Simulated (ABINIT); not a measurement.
# CaF2 (Fluorite): G0W0 in ABINIT against the exchange cutoff, part 2 of 2

Wanted: the cheapest exchange cutoff that holds the gap of CaF2 (Fluorite).

ABINIT 10.8.3; PBE and many-body steps on it, plane waves. Known limits of the many-body steps: not at the basis limit; coarse k mesh.

So far. Step 2 (Screening, 4×4×4 mesh, 78 bands, screening to 163.3 eV): Local fields lower ε∞ by 8 %. On a Γ-centred mesh this coarse the value itself is usually too large, while a short band sum pulls it down.

## Step 5: 14.4 Ha

Level of this step: G0W0 on PBE, plane waves, norm-conserving pseudopotentials (ABINIT).

The self-energy is evaluated for the states that the input lists, and the levels follow from it, in one-shot runs by the linearised quasiparticle equation.

Contents of run.abi:

```
acell 3*1.0 Angstrom
rprim 
  0.000000000000 2.731000000000 2.731000000000
  2.731000000000 0.000000000000 2.731000000000
  2.731000000000 2.731000000000 -0.000000000000
ntypat 2
znucl 20 9
natom 3
typat 1 2 2
xred 
  0.000000000000 0.000000000000 0.000000000000
  0.250000000000 0.250000000000 0.250000000000
  0.750000000000 0.750000000000 0.750000000000
pp_dirpath "pseudos"
pseudos "Ca.upf, F.upf"
ecut 36
ngkpt 4 4 4
nshiftk 1
shiftk 0 0 0
kptopt 1
chksymbreak 0
istwfk *1
occopt 1
irdwfk 1
optdriver 4
nband 78
gwcalctyp 0
ecutsigx 14.4
symsigma 1
nkptgw 2
kptgw 
  0.5000000000 0.5000000000 0.0000000000
  0.0000000000 0.0000000000 0.0000000000
bdgw 
  10 14
  10 15
ecuteps 6
irdscr 1
ppmodel 1
indata_prefix "in"
outdata_prefix "out"
tmpdata_prefix "tmp"
```

The run is started by

```sh
> OMP_NUM_THREADS=1 mpirun -n 8 abinit run.abi > log
```

The log of the run:

```text
.Version 10.8.3 of ABINIT. v10.8.2 released Aug 2026.

 Symmetries : space group Fm -3 m (#225); Bravais cF (face-center cubic)
[... echo of the input left out ...]
== DATASET  1 ==================================================================
-   mpi_nproc: 8, omp_nthreads: 1 (-1 if OMP is not activated)

--- !DatasetInfo
iteration_state: {dtset: 1, }
dimensions: {natom: 3, nkpt: 8, mband: 78, nsppol: 1, nspinor: 1, nspden: 1, mpw: 2874, }
cutoff_energies: {ecut:  36.0, pawecutdg:  -1.0, }
[...]
Band     E0 <VxcDFT>   SigX SigC(E0)      Z dSigC/dE  Sig(E)    E-E0       E
[...]
14  10.399 -14.763  -7.185  -3.676   0.876  -0.141 -11.344   3.419  13.818
       15  10.399 -14.763  -7.185  -3.676   0.876  -0.141 -11.344   3.419  13.818

== END DATASET(S) ==============================================================
================================================================================

 -outvars: echo values of variables after computation  --------
           etotal      0.0000000000E+00
            nband          78
             nkpt           8
          spgroup         225
 [... the other variables as echoed above ...]

 Calculation completed.
```

The job ended after 3.6 s (8 MPI ranks of Arm Neoverse V2, shared host; peak memory 0.98 GiB).

This step gave:

```yaml
g0w0_gap_on_the_points_computed: 9.913 eV
starting_gap_on_the_mesh: 7.332 eV
k_of_the_valence_top: 0.5, 0.5, 0
k_of_the_conduction_bottom: 0, 0, 0
least_direct_g0w0_gap_on_the_computed_points: 10.25 eV
```

The gap on the mesh goes from 7.33 eV to 9.91 eV, a correction of +2.58 eV.

## Step 6: 25.2 Ha

run.abi, as its differences from that of step 5:

```diff
@@ -27,3 +27,3 @@
 gwcalctyp 0
-ecutsigx 14.4
+ecutsigx 25.2
 symsigma 1
```

The log of the run:

```text
.Version 10.8.3 of ABINIT. v10.8.2 released Aug 2026.

 Symmetries : space group Fm -3 m (#225); Bravais cF (face-center cubic)
[... echo of the input left out ...]
== DATASET  1 ==================================================================
-   mpi_nproc: 8, omp_nthreads: 1 (-1 if OMP is not activated)

--- !DatasetInfo
iteration_state: {dtset: 1, }
dimensions: {natom: 3, nkpt: 8, mband: 78, nsppol: 1, nspinor: 1, nspden: 1, mpw: 2874, }
cutoff_energies: {ecut:  36.0, pawecutdg:  -1.0, }
[...]
Band     E0 <VxcDFT>   SigX SigC(E0)      Z dSigC/dE  Sig(E)    E-E0       E
[...]
14  10.399 -14.763  -7.254  -3.676   0.876  -0.141 -11.404   3.359  13.758
       15  10.399 -14.763  -7.254  -3.676   0.876  -0.141 -11.404   3.359  13.758

== END DATASET(S) ==============================================================
================================================================================

 -outvars: echo values of variables after computation  --------
           etotal      0.0000000000E+00
            nband          78
             nkpt           8
          spgroup         225
 [... the other variables as echoed above ...]

 Calculation completed.
```

It took 3.8 s on 8 MPI ranks; peak memory 1.1 GiB.

This step gave:

| Quantity | Value |
| --- | --- |
| G0W0 gap on the points computed | 10.19 eV |
| starting gap on the mesh | 7.332 eV |
| k of the valence top | 0.5, 0.5, 0 |
| k of the conduction bottom | 0, 0, 0 |
| least direct G0W0 gap on the computed points | 10.52 eV |

Against the run before, the gap moves by +0.275 eV.

## Step 7: 36 Ha

run.abi, as its differences from that of step 6:

```diff
@@ -27,3 +27,3 @@
 gwcalctyp 0
-ecutsigx 25.2
+ecutsigx 36
 symsigma 1
```

The log of the run:

```text
.Version 10.8.3 of ABINIT. v10.8.2 released Aug 2026.

 Symmetries : space group Fm -3 m (#225); Bravais cF (face-center cubic)
[... echo of the input left out ...]
== DATASET  1 ==================================================================
-   mpi_nproc: 8, omp_nthreads: 1 (-1 if OMP is not activated)

--- !DatasetInfo
iteration_state: {dtset: 1, }
dimensions: {natom: 3, nkpt: 8, mband: 78, nsppol: 1, nspinor: 1, nspden: 1, mpw: 2874, }
cutoff_energies: {ecut:  36.0, pawecutdg:  -1.0, }
[...]
Band     E0 <VxcDFT>   SigX SigC(E0)      Z dSigC/dE  Sig(E)    E-E0       E
[...]
14  10.399 -14.763  -7.258  -3.676   0.876  -0.141 -11.408   3.355  13.755
       15  10.399 -14.763  -7.258  -3.676   0.876  -0.141 -11.408   3.355  13.755

== END DATASET(S) ==============================================================
================================================================================

 -outvars: echo values of variables after computation  --------
           etotal      0.0000000000E+00
            nband          78
             nkpt           8
          spgroup         225
 [... the other variables as echoed above ...]

 Calculation completed.
```

The job ended after 3.7 s (8 MPI ranks; peak memory 1.1 GiB).

This step gave:

```yaml
g0w0_gap_on_the_points_computed: 10.23 eV
starting_gap_on_the_mesh: 7.332 eV
k_of_the_valence_top: 0.5, 0.5, 0
k_of_the_conduction_bottom: 0, 0, 0
least_direct_g0w0_gap_on_the_computed_points: 10.55 eV
```

Against the run before, the gap moves by +0.042 eV.

## Step 8: Side by side

Times are wall times on 8 MPI ranks of Arm Neoverse V2, shared host, good to a factor of about two. A run's time includes the screening step that it read.

```
    run   mesh  bands  screening cutoff (eV)  DFT gap (eV)  gap on the mesh (eV)  direct (eV)  ε∞ used  time
 3.6 Ha  4×4×4     78                  163.3         7.332                 7.746        8.171     2.18  10 s
 7.2 Ha  4×4×4     78                  163.3         7.332                 9.057        9.435     2.18  12 s
14.4 Ha  4×4×4     78                  163.3         7.332                 9.913       10.251     2.18  12 s
25.2 Ha  4×4×4     78                  163.3         7.332                10.188       10.515     2.18  12 s
  36 Ha  4×4×4     78                  163.3         7.332                10.230       10.555     2.18  12 s
```

## Step 9: Results

* 3.6 Ha: 7.746 eV
* 7.2 Ha: 9.057 eV
* 14.4 Ha: 9.913 eV
* 25.2 Ha: 10.188 eV
* 36 Ha: 10.230 eV
* known limits: not at the basis limit; coarse k mesh

What this shows: The setting moved: exchange cutoff. From 3.6 Ha to 36 Ha the gap moves by +2.48 eV. The last step still moves it by +0.042 eV. Bands and screening cutoff are coupled, so a series along one setting does not show full convergence. Below the screening cutoff the correlation part is cut too. Bands and cutoff are finite, so the gap is not at the basis limit. The miss can reach some tenths of an eV and take either sign; the mesh is an error of its own. In the G0W0 runs levels were corrected at 2 k points alone, so a gap called «on the mesh» is the least over those, and an edge elsewhere would be missed. The 4×4×4 mesh is coarse for this cell, which bears on the long-range parts of exchange and screening.

[Paths, hosts, dates, memory and timing lines, banners, echoed tables and standing remarks are left out of the program output.]

[Logs are printed without paths, hosts, clocks, repeated set-up lines and the standing remarks that a program may print on its own settings, such as how far it seeks lower states.]

[Runs of the session that timed out or met a known fault of the program may be left out.]

[Hosts, paths, dates, database ids (printed as entryN), source tags and the programs' standing remarks are cut or masked in the printed files.]

[G0W0 gaps are taken among the corrected bands and points alone; a level outside them can change the order at an edge.]

[Where the unnamed code stands beside ABINIT at settings called matched, ABINIT's density can come from a denser mesh and the files from another edition; pairs whose starting gaps differed by over 0.03 eV were left out, so agreement reads better than it is.]
